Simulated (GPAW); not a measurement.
An input for GPAW 26.7.0 (KI (Fm-3m)):

```python
import json
import numpy as np
from gpaw.mpi import world
from gpaw.response.g0w0 import G0W0

gw = G0W0('full.gpw',
    filename='gw',
    kpts=[0],
    bands=(6, 10),
    ecut=140,
    nbands=331,
    integrate_gamma='reciprocal',
    ppa=True)
gw.calculate()
res = {mode: {k: v for k, v in r.items() if k != 'sigma_eskwn'}
       for mode, r in gw.all_results.items()}

if world.rank == 0:
    with open('result.json', 'w') as f:
        json.dump(res, f, default=lambda x: x.tolist())
```

```sh
mpirun -n 4 gpaw python run.py
```

The stored states that it reads are on a 4×4×4 mesh. Symmetry: Fm-3m, No. 225, cubic system. Conventional cell: a = 7.066 Å, b = 7.066 Å, c = 7.066 Å, α = 90.00°, β = 90.00°, γ = 90.00°. Nearest to K lie 6 I at 3.53 Å. Nearest to I lie 6 K at 3.53 Å. Farther neighbours and most contacts between anions are not listed.

Question: Estimate wall time and host memory on 4 MPI ranks of Intel Xeon 6975P-C (Granite Rapids), shared host.

It took 1.7 min; on shared hardware allow 51 s to 3.4 min. Peak host memory was 1.7 GiB.

The screening grows as filled bands × empty bands × pairs of k points, times the square of the screening basis for the matrix.

[Paths, hosts, dates, memory and timing lines, banners, echoed tables and standing remarks are left out of the program output.]

[Logs are printed without paths, hosts, clocks, repeated set-up lines and the standing remarks that a program may print on its own settings, such as how far it seeks lower states.]

[Runs of the session that timed out or met a known fault of the program may be left out.]

[Hosts, paths, dates, database ids (printed as entryN), source tags and the programs' standing remarks are cut or masked in the printed files.]
